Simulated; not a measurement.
## Sharvin conductance of Tc (P6_3/mmc)

Aim: how many channels does Tc (P6_3/mmc) offer at the Fermi level, and how does that depend on direction?

Program: an electronic-structure code. Level of theory: plane-wave DFT, PBE, PAW files; ballistic transport by layer matching (Landauer), zero bias. Results are calculated unless marked as measured.

## (1) The structure

It takes space group P6_3/mmc (No. 194, hexagonal). Conventional cell: a = 2.740 Å, b = 2.740 Å, c = 4.398 Å, α = 90.00°, β = 90.00°, γ = 120.00°. Tc has 12 Tc at 2.71 to 2.74 Å nearest.

## (2) The bulk crystal

A single point of the primitive cell comes first: the pressure and the density of states show where the cell and the Fermi level stand, and the states by energy give velocity sums over the whole Fermi surface.

Contents of input.yaml:

```yaml
crystal:
  lattice:
    - [2.74, 0.0, 0.0]
    - [-1.37, 2.3729096064, 0.0]
    - [0.0, 0.0, 4.398]
  atoms:
    - { symbol: Tc, position: [0.3333333333, 0.6666666667, 0.25] }
    - { symbol: Tc, position: [0.6666666667, 0.3333333333, 0.75] }
hamiltonian:
  xc: pbe
scf:
  occupations: { method: fermi_dirac, width: 0.05 }
kpoints:
  mp_grid: { grid: [17, 17, 9] }
output:
  states_by_energy: { minimum_broadening: 0.025 }
  dos: { projected: false, e_range: [-8, 6], de: 0.05 }
  forces: true
  stress: true
```

The run is started by

```sh
$ dft run input.yaml --threads 4 --pin off --max-ram 15360MiB --backend cpu --events-out ev --progress --plain --runs-dir out
```

Numbers of over 12 decimals in the logs are rounded to 6 here.

The program printed:

```text
Engine: dft, aarch64-unknown-linux-gnu
Pseudopotentials: kind: paw
Pseudopotential: Tc, paw, valence charge 15, recommended cutoff 500 eV (normal), Tc.paw
Functional definition: PBE
  parameter kappa = 0.804
  parameter beta = 0.066725
  exchange = pbe_x(kappa = kappa, mu = beta*pi^2/3)
  correlation = pbe_c(beta = beta)
Crystal: 2 atoms, lattice volume = 28.595 Å³
Basis set: ecut = 500 eV, 713 PW (Γ), exchange–correlation on 40×40×72 points (8 copies of the dense FFT grid, shifted against one another)
Bands: 19, of which v1, the nominal top of the filled ones, is band 15 counted from 1 (14 counted from 0)
Symmetry: 24 space group operations
Space group: P63/mmc (ITA 194), of the structure as read, at distance tolerance 3.1e-5 Å
k-points: 165 of 2601
Non-local potential: Tc, projectors of the file, l = 0: 3, l = 1: 3, l = 2: 2, l = 3: 2
PAW form: soft (Blöchl's): semilocal exchange-correlation on the pseudo side does not see the compensation charge
PAW one-centre angular grid: Tc, 590 points (default); XC on 64 Gauss nodes
Initial density: superposition of atomic densities (chi_scale 0.1, normalization cell)
Initial wavefunctions: pseudopotential atomic-orbital guess
Functional: x = pbe(κ = 0.804, μ = 0.219515), c = pbe(β = 0.066725)
SCF iter   1: F=—  HF=-10796.390910 eV  |F-HF|=—  |Δ(HF+E_count)|=         —  Δρ=5.52e-2  dr2=8.45e-1  ethr=3.10e-3  ⟨swp⟩=5.0  Hψ=12528  notcnv=0
preconditioner: auto → none  [metal: Δε(μ)=0.007 eV  Ē_g=5.232 eV  σ=0.050 eV  W_gap=0.03  n_scr=8 (ndim 8)  ℏωp=26.0 eV  f_vac=0.000  D(μ)=1.79/eV (n_scr^D=22)  sad-step TF]
SCF iter   2: F=—  HF=-10796.168559 eV  |F-HF|=—  |Δ(HF+E_count)|=   2.22e-1  Δρ=2.87e-2  dr2=2.24e-1  ethr=2.82e-3  ⟨swp⟩=2.0  Hψ=5079  notcnv=0  defer=1
SCF iter   3: F=—  HF=-10796.095519 eV  |F-HF|=—  |Δ(HF+E_count)|=   7.30e-2  Δρ=2.34e-3  dr2=7.00e-4  ethr=7.48e-4  ⟨swp⟩=3.0  Hψ=6258  notcnv=0  defer=1
SCF iter   4: F=—  HF=-10796.095640 eV  |F-HF|=—  |Δ(HF+E_count)|=   1.21e-4  Δρ=1.64e-4  dr2=7.02e-6  ethr=2.33e-6  ⟨swp⟩=2.0  Hψ=4702  notcnv=0  defer=1
SCF iter   5: F=—  HF=-10796.095640 eV  |F-HF|=—  |Δ(HF+E_count)|=   2.47e-7  Δρ=3.30e-5  dr2=1.72e-7  ethr=2.34e-8  ⟨swp⟩=2.1  Hψ=4491  notcnv=0  defer=1
SCF iter   6: F=-10796.095640 eV  HF=-10796.095640 eV  |F-HF|=1.65e-9  |Δ(HF+E_count)|=   4.06e-8  Δρ=6.88e-6  dr2=5.41e-9  ethr=3.33e-10  ⟨swp⟩=4.2  Hψ=11288  notcnv=0
SCF 1 converged in 6 iterations: F = -10796.095640 eV  dr2 = 5.41e-9
  greatest PAW one-centre occupation: 0.990 electrons in one spin orbital (limit 2), on the Tc atom at site 1 (counted from 0), in its partial waves of l = 0
NSCF: frozen V_eff on 8 k-points
SCF converged after 6 iterations
Free energy (F): -10796.095640 eV
Harris-Foulkes:  -10796.095640 eV  (|F-HF|=1.65e-9)
Internal energy: -10796.079505 eV  (E = F + TS)
E sigma→0 (E₀):  -10796.087573 eV
Entropy (-TS):   -0.016134 eV (-8.067 meV/atom)
Fermi energy:    22.372723 eV
--- Per-component energies (eV) ---
  E_band       = -96.183477
  E_kinetic    = 1247.846062
  E_local      = -2364.835106  (includes V_loc(G=0)·N_el)
  E_nonlocal   = 572.173984
  E_hartree    = 639.860316
  E_xc         = -479.348757
  E_vxc        = -590.409647  (∫ρ·V_xc dr)
  E_paw        = -6556.548984  (= ΣΔE_a)
  E_vpaw       = -240.678279  (= ΣTr[D̂ρ^β])
  E_aug_tail   = -0.000060  (compensation charges beyond the density's cutoff)
  E_ewald      = -3855.226960
  E_smearing   = -0.016134  (= −TS)
  E_closure    = -0.000000  (closes the sum)
  Σ components = -10796.095640   (vs F -10796.095640, Δ=0.00e0)
--- Forces (eV/Å), atoms counted from 1 ---
  atom   1  Tc     0.00000000     0.00000000     0.00000000
  atom   2  Tc     0.00000000    -0.00000000     0.00000000
  max |Σ_I F_I| component: 3.47e-18 eV/Å
--- Stress (GPa, compression-positive) ---
        3.431901      -0.000000       0.000000
        0.000000       3.431901       0.000000
        0.000000       0.000000       2.317506
  P = ⅓ Tr σ = 3.0604 GPa (30.604 kbar)
--- Band table (eV; the first three rows and the last of 165) ---
  k-point 0: bands = [... 11 lower, 20.8339, 20.8907, 21.5510, 21.5510, 22.2633, 22.2633, 24.0547, 24.9206]
  k-point 1: bands = [... 11 lower, 20.7635, 20.8182, 21.4695, 21.4695, 22.4475, 22.4475, 23.6500, 24.9301]
  k-point 2: bands = [... 11 lower, 20.6469, 20.6469, 21.2633, 21.2633, 22.6863, 22.8916, 22.8916, 24.9117]
  k-point 164: bands = [... 11 lower, 19.2776, 20.5726, 20.6332, 22.2145, 22.5032, 24.9632, 25.0703, 31.3639]
```

Elapsed: 85 s, on 4 threads of Arm Neoverse V2, shared host; peak memory 1.2 GiB; 5.2 min of CPU time.

Numbers from this step:

- free energy: -10796.0956 eV
- energy at zero smearing: -10796.0876 eV
- Fermi energy: 22.37 eV
- pressure: 3.060 GPa

The density of states has structure finer than the step of the table below, so its rows give means over 0.25 eV, whole bins alone (the curve runs from -8 to 1.95 eV). Peaks (eV: height): -4.700: 3.35, -3.500: 3.34, -2.750: 3.07, -1.950: 3.81, -1.050: 3.52, -0.500: 3.38.

Cut short of the highest computed levels, where the bands run out. Table of density of states by energy, zero at the Fermi level; means over each step:

```csv
energy (eV),density of states (states/eV a cell)
-7.50,0
-7.25,0.0123
-7.00,0.0583
-6.75,0.0904
-6.50,0.118
-6.25,0.148
-6.00,0.183
-5.75,0.227
-5.50,0.549
-5.25,1.58
-5.00,2.59
-4.75,2.98
-4.50,3.03
-4.25,2.36
-4.00,2.03
-3.75,2.00
-3.50,3.06
-3.25,2.04
-3.00,2.59
-2.75,2.87
-2.50,1.62
-2.25,1.13
-2.00,3.19
-1.75,3.09
-1.50,2.67
-1.25,3.04
-1.00,3.00
-0.75,3.08
-0.50,3.20
-0.25,2.47
0.00,1.84
0.25,1.81
0.50,1.73
0.75,1.61
1.00,1.51
1.25,1.45
1.50,1.54
1.75,1.48
```

The pressure of 3.1 GPa shows that this functional would expand the cell, by an amount that the stiffness sets; the lattice is kept as given.

## (3) Current along the normal of (001)

The cell is set up so that its first two vectors span the (001) plane. A perfect crystal passes every channel, so the count of right-moving states at the Fermi level is the result. The mesh across the current, 34×34, is finer than the density's, because channels open and close sharply across the zone. Energies from -0.27 to 0.27 eV in steps of 0.036 eV cover the slope of the Fermi function at 300 K, so the program can form a conductance.

input.yaml, the sections that differ from step 2:

```yaml
output:
  transmission:
    leads: [[0, 0]]
    kmesh: [34, 34]
    e_range: [-0.27, 0.27]
    de: 0.036
# crystal, hamiltonian, scf, kpoints: as in step 2
```

The program printed:

```text
[...]
Crystal: 2 atoms, lattice volume = 28.595 Å³
Basis set: ecut = 500 eV, 713 PW (Γ)
Bands: 19, of which v1, the nominal top of the filled ones, is band 15 counted from 1 (14 counted from 0)
Symmetry: 24 space group operations
[...]
k-points: 165 of 2601
[...]
SCF iter   1: F=—  HF=-10796.390911 eV  |F-HF|=—  |Δ(HF+E_count)|=         —  Δρ=5.52e-2  dr2=8.45e-1  ethr=3.10e-3  ⟨swp⟩=5.0  Hψ=12528  notcnv=0
[...]
SCF iter   6: F=-10796.095641 eV  HF=-10796.095641 eV  |F-HF|=1.70e-9  |Δ(HF+E_count)|=   4.09e-8  Δρ=6.84e-6  dr2=5.34e-9  ethr=3.33e-10  ⟨swp⟩=2.4  Hψ=6706  notcnv=0
SCF 1 converged in 6 iterations: F = -10796.095641 eV  dr2 = 5.34e-9
[...]
transmission: 96 of 912 steps passed
transmission: 184 of 912 steps passed
[...]
transmission: 912 of 912 steps passed
SCF converged after 6 iterations
Free energy (F): -10796.095641 eV
[...]
Internal energy: -10796.079507 eV  (E = F + TS)
E sigma→0 (E₀):  -10796.087574 eV
Entropy (-TS):   -0.016134 eV (-8.067 meV/atom)
Fermi energy:    22.372723 eV
[...]
--- Band table (eV; the first three rows and the last of 165) ---
  k-point 0: bands = [... 11 lower, 20.8339, 20.8907, 21.5510, 21.5510, 22.2633, 22.2633, 24.0547, 24.9206]
  k-point 1: bands = [... 11 lower, 20.7635, 20.8182, 21.4695, 21.4695, 22.4475, 22.4475, 23.6500, 24.9301]
  k-point 2: bands = [... 11 lower, 20.6469, 20.6469, 21.2633, 21.2633, 22.6863, 22.8916, 22.8916, 24.9117]
  k-point 164: bands = [... 11 lower, 19.2776, 20.5726, 20.6332, 22.2145, 22.5032, 24.9632, 25.0703, 31.3639]
--- Transmission ---
  basis      : 61 plane waves across, 8 finite elements along
  points     : 114, standing for a mesh of 34 x 34
  filling    : by the input's occupations and mesh, since the crystals that have channels conduct as metals do. If one of these is a semiconductor, that mesh has misplaced its level
  energies   : 16 from -0.270000 to 0.270000 eV about the Fermi level, 0.036000 eV apart; the leads are filled to 0.000000 eV, and channels, transmission and decay are at 0.018000 eV
  crystal 0  : Tc2, at the sites [0, 0], period 4.3980 Å: whole cells are its period
    offset         : up to 0.0000 Å between an atom of the period and one for which it stands
    filled         : 1.1 meV under the level at which it is neutral
    channels       : 1.494810e0 a spin
    conductance    : 1.7802e15 S/m² at 300 K; may be off by some 0.0 % by where its bands' edges are placed, 2.7 % from the k-mesh, 0.0 % from the distance to neutral
```

Elapsed: 29 s, on 4 threads; peak memory 0.36 GiB; 76 s of CPU time.

This step gave:

```
cell area                                  : 6.502 Å²
ballistic conductance of the lead          : 1.78e15 S/m²
estimated errors of the lead's conductance : 0, 2.7, 0 % (band edges, k-mesh, distance from neutral)
lead conductance per cell                  : 1.494 G₀
```

Per spin. Table of open channels, zone mean, lead by energy, zero at the Fermi level:

```
energy (eV)  open channels, zone mean, lead
     -0.270                            1.56
     -0.234                            1.57
     -0.198                            1.58
     -0.162                            1.59
     -0.126                            1.51
     -0.090                            1.48
     -0.054                            1.49
     -0.018                            1.52
      0.018                            1.49
      0.054                            1.47
      0.090                            1.43
      0.126                            1.46
      0.162                            1.48
      0.198                            1.46
      0.234                            1.46
      0.270                            1.40
```

Open channels over k1 and k2. At -0.0180 eV from the Fermi level (the log's summary may quote the solved energy on the other side of it).

Values, 12 rows by 16 columns, each cell a mean:
```
3.00 3.00 1.98 1.00 1.00 1.00 1.29 2.92 3.00 3.00 2.31 1.00 1.00 1.00 1.58 2.97
1.82 2.24 2.34 1.14 1.00 1.00 1.00 1.44 2.75 2.11 1.35 1.00 1.00 1.00 1.00 1.11
1.00 1.00 1.04 1.07 1.05 1.78 1.56 1.27 1.11 1.00 1.00 1.00 1.00 1.00 1.00 1.00
1.00 1.00 1.00 1.33 1.87 1.32 0.69 1.23 1.54 1.51 1.22 1.00 1.00 1.00 1.10 1.12
2.11 1.10 1.00 1.50 1.07 0.88 1.05 1.78 1.11 0.82 1.38 1.24 1.00 1.04 2.56 2.78
3.00 2.93 1.96 1.21 1.65 1.12 1.53 2.96 2.97 1.58 1.10 1.67 1.00 2.04 3.00 3.00
3.00 3.00 2.37 1.00 1.10 1.53 0.86 2.00 2.72 2.49 1.00 1.11 1.39 1.00 1.91 2.69
1.87 2.45 1.29 1.00 1.00 1.44 1.28 1.21 1.06 1.05 1.00 0.92 1.86 1.17 1.00 1.06
1.00 1.00 1.00 1.00 1.00 1.00 1.10 1.28 1.54 1.19 1.18 1.90 1.23 1.02 1.00 1.00
1.00 1.00 1.00 1.00 1.00 1.00 1.00 1.22 1.44 1.15 1.53 1.16 1.00 1.42 1.24 1.01
2.16 1.39 1.00 1.00 1.00 1.29 2.45 2.97 2.71 1.34 1.00 1.00 1.00 1.66 2.99 2.56
3.00 2.85 1.25 1.00 1.00 1.21 2.83 3.00 3.00 2.57 1.25 1.00 1.00 1.00 2.76 3.00
```
Columns: k1 (b1) from -0.5 to 0.471; rows upwards: k2 (b2) from -0.5 to 0.471.

K parallel (0, 0); listed up to 1.5 Å⁻¹. Im kz of the slowest decaying states against energy, zero at the Fermi level:

```csv
energy (eV),decay 1 (Å⁻¹),decay 2 (Å⁻¹),decay 3 (Å⁻¹),decay 4 (Å⁻¹)
-0.270,0.138,0.352,0.544,-
-0.234,0.122,0.360,0.550,-
-0.198,0.104,0.368,0.556,-
-0.162,0.0806,0.376,0.562,-
-0.126,0.0455,0.383,0.568,1.50
-0.090,0.389,0.574,1.50,-
-0.054,0.396,0.580,1.49,-
-0.018,0.402,0.585,1.49,-
0.018,0.407,0.591,1.49,-
0.054,0.412,0.596,1.48,-
0.090,0.418,0.602,1.48,-
0.126,0.422,0.607,1.48,-
0.162,0.427,0.612,1.47,-
0.198,0.431,0.617,1.47,-
0.234,0.435,0.622,1.47,-
0.270,0.439,0.627,1.46,-
```

The program's largest error estimate for it is 2.7 %, from the k-mesh.

By hand: G/A = G0 N/A = 7.748×10⁻⁵ S × 1.494 / 6.502×10⁻²⁰ m² = 1.78×10¹⁵ S/m², with N the thermal mean of the channels per spin.

## (4) Current along the normal of (100)

The cell is set up so that its first two vectors span the (100) plane. A perfect crystal passes every channel, so the count of right-moving states at the Fermi level is the result.

System of this step: Tc. Symmetry: P6_3/mmc, No. 194, hexagonal system. The conventional cell has a = 2.740 Å, b = 2.740 Å, c = 4.398 Å, α = 90.00°, β = 90.00°, γ = 120.00°. Nearest to Tc lie 12 Tc at 2.71 to 2.74 Å. built on the (1 0 0) plane.

Contents of input.yaml:

```yaml
crystal:
  lattice:
    - [2.74, 0.0, 0.0]
    - [0.0, 4.398, 0.0]
    - [0.0, 0.0, 4.7458192127]
  atoms:
    - { symbol: Tc, position: [0.5, 0.75, 0.1666666667] }
    - { symbol: Tc, position: [0.0, 0.25, 0.3333333333] }
    - { symbol: Tc, position: [0.0, 0.75, 0.6666666667] }
    - { symbol: Tc, position: [0.5, 0.25, 0.8333333333] }
hamiltonian:
  xc: pbe
scf:
  occupations: { method: fermi_dirac, width: 0.05 }
kpoints:
  mp_grid: { grid: [14, 9, 9] }
output:
  transmission:
    leads: [[0, 0]]
    kmesh: [30, 20]
    e_range: [-0.27, 0.27]
    de: 0.036
```

The program printed:

```text
[...]
Crystal: 4 atoms, lattice volume = 57.190 Å³
Basis set: ecut = 500 eV, 1433 PW (Γ)
Bands: 36, of which v1, the nominal top of the filled ones, is band 30 counted from 1 (29 counted from 0)
Symmetry: 16 space group operations
[...]
k-points: 200 of 1134
[...]
SCF iter   1: F=—  HF=-21592.782167 eV  |F-HF|=—  |Δ(HF+E_count)|=         —  Δρ=5.51e-2  dr2=1.69e0  ethr=3.10e-3  ⟨swp⟩=4.8  Hψ=24223  notcnv=0
[...]
SCF iter   7: F=-21592.190265 eV  HF=-21592.190265 eV  |F-HF|=8.59e-10  |Δ(HF+E_count)|=   3.30e-8  Δρ=3.29e-6  dr2=3.95e-9  ethr=1.67e-10  ⟨swp⟩=3.4  Hψ=14998  notcnv=0
SCF 1 converged in 7 iterations: F = -21592.190265 eV  dr2 = 3.95e-9
[...]
transmission: 216 of 2112 steps passed
transmission: 432 of 2112 steps passed
[...]
transmission: 2112 of 2112 steps passed
SCF converged after 7 iterations
Free energy (F): -21592.190265 eV
[...]
Internal energy: -21592.158737 eV  (E = F + TS)
E sigma→0 (E₀):  -21592.174501 eV
Entropy (-TS):   -0.031528 eV (-7.882 meV/atom)
Fermi energy:    22.378208 eV
[...]
--- Band table (eV; the first three rows and the last of 200) ---
  k-point 0: bands = [... 26 lower, 21.4613, 21.5503, 21.5504, 21.8781, 22.2631, 22.2631, 24.0549, 24.9203, ... 2 higher]
  k-point 1: bands = [... 26 lower, 21.2739, 21.4865, 21.6436, 21.8104, 22.1240, 22.1824, 23.2983, 24.9715, ... 2 higher]
  k-point 2: bands = [... 26 lower, 21.3666, 21.5107, 21.5704, 21.5826, 21.9182, 21.9689, 22.6116, 24.6164, ... 2 higher]
  k-point 199: bands = [... 26 lower, 22.8888, 22.8888, 23.2742, 23.2742, 24.2946, 24.2946, 25.4825, 25.4825, ... 2 higher]
--- Transmission ---
  basis      : 121 plane waves across, 12 finite elements along
  points     : 176, standing for a mesh of 30 x 20
[...]
crystal 0  : Tc4, at the sites [0, 0], period 4.7458 Å: whole cells are its period
[...]
filled         : 4.5 meV over the level at which it is neutral
    channels       : 2.193333e0 a spin
[...]
slowest decay  : 0.0347 /Å at (0.4667, 0.1000)
```

Wall time 7.2 min (4 threads); peak memory 0.62 GiB; 16 min of CPU time.

This step gave:

- free energy: -21592.1903 eV
- energy at zero smearing: -21592.1745 eV
- Fermi energy: 22.38 eV
- cell area: 12.05 Å²
- ballistic conductance of the lead: 1.39e15 S/m²
- estimated errors of the lead's conductance: 0, 4.6, 0 % (band edges, k-mesh, distance from neutral)
- lead conductance per cell: 2.164 G₀

Per spin. Table of open channels, zone mean, lead by energy, zero at the Fermi level:

| energy (eV) | open channels, zone mean, lead |
| --- | --- |
| -0.270 | 2.57 |
| -0.234 | 2.64 |
| -0.198 | 2.47 |
| -0.162 | 2.41 |
| -0.126 | 2.29 |
| -0.090 | 2.21 |
| -0.054 | 2.17 |
| -0.018 | 2.15 |
| 0.018 | 2.19 |
| 0.054 | 2.14 |
| 0.090 | 2.15 |
| 0.126 | 2.13 |
| 0.162 | 2.06 |
| 0.198 | 2.05 |
| 0.234 | 2.05 |
| 0.270 | 2.09 |

Open channels over k1 and k2. At -0.0180 eV from the Fermi level (the log's summary may quote the solved energy on the other side of it).

Values, 12 rows by 16 columns, each cell a mean:
```
4.92 4.36 3.53 1.43 2.93 2.40 2.28 3.00 3.00 2.76 2.05 2.96 2.15 2.12 4.04 4.60
3.79 4.00 2.48 0.61 1.57 2.11 2.92 2.89 2.80 2.99 2.56 1.95 0.91 1.39 3.36 4.00
2.37 2.80 2.11 0.40 0.81 1.53 2.40 2.51 2.60 2.41 2.07 1.29 0.27 1.33 2.48 2.80
2.00 2.00 1.31 0.35 0.84 1.11 1.99 3.00 3.43 2.60 1.56 1.00 0.48 0.80 1.68 2.00
1.60 0.48 0.05 0.37 1.08 1.93 2.09 3.16 4.43 2.24 2.17 1.45 0.84 0.07 0.24 1.04
0.00 0.00 0.00 0.80 1.72 3.56 3.20 3.20 3.63 3.20 3.47 2.83 1.16 0.33 0.00 0.00
0.80 0.05 0.00 0.59 1.24 2.71 2.00 2.64 3.84 2.08 2.40 2.08 0.92 0.20 0.00 0.43
2.00 1.63 0.56 0.29 0.95 1.29 2.21 3.12 4.04 2.52 1.95 1.04 0.69 0.27 1.12 1.81
2.00 2.00 2.00 0.40 0.73 1.08 1.87 2.72 3.00 2.28 1.45 1.00 0.27 1.33 2.00 2.00
3.36 4.00 2.27 0.51 1.25 2.13 3.00 2.68 2.40 2.96 2.67 1.84 0.59 1.33 3.20 4.00
4.31 4.12 3.19 0.92 2.13 2.16 2.57 3.00 3.00 2.92 2.21 2.32 1.43 1.72 3.85 4.20
7.01 6.64 5.47 2.85 2.69 2.27 2.03 3.04 3.60 2.32 2.00 2.64 2.59 3.71 6.43 6.80
```
Columns: k1 (b1) from -0.5 to 0.467; rows upwards: k2 (b2) from -0.5 to 0.45.

K parallel (0, 0); listed up to 1.5 Å⁻¹. Table of Im kz of the slowest decaying states by energy, zero at the Fermi level:

```csv
energy (eV),decay 1 (Å⁻¹),decay 2 (Å⁻¹),decay 3 (Å⁻¹),decay 4 (Å⁻¹)
-0.270,0.235,0.378,0.507,1.49
-0.234,0.246,0.388,0.509,1.49
-0.198,0.257,0.398,0.510,1.49
-0.162,0.267,0.408,0.512,1.48
-0.126,0.277,0.417,0.514,1.48
-0.090,0.0668,0.0804,0.286,0.426
-0.054,0.106,0.124,0.295,0.435
-0.018,0.135,0.155,0.303,0.443
0.018,0.161,0.181,0.311,0.452
0.054,0.184,0.202,0.319,0.460
0.090,0.206,0.221,0.326,0.468
0.126,0.226,0.237,0.333,0.477
0.162,0.246,0.253,0.340,0.485
0.198,0.265,0.266,0.347,0.495
0.234,0.279,0.283,0.353,0.509
0.270,0.291,0.300,0.359,0.516
```

The ballistic conductance of the lead is 1.4e15 S/m², 22 % under the 1.8e15 S/m² of the last finished run.

(Part 1 of 3 ends here.)

[Logs are printed without paths, hosts, clocks, repeated set-up lines and the standing remarks that a program may print on its own settings, such as how far it seeks lower states.]

[Hosts, paths, dates, database ids (printed as entryN), source tags and the programs' standing remarks are cut or masked in the printed files.]
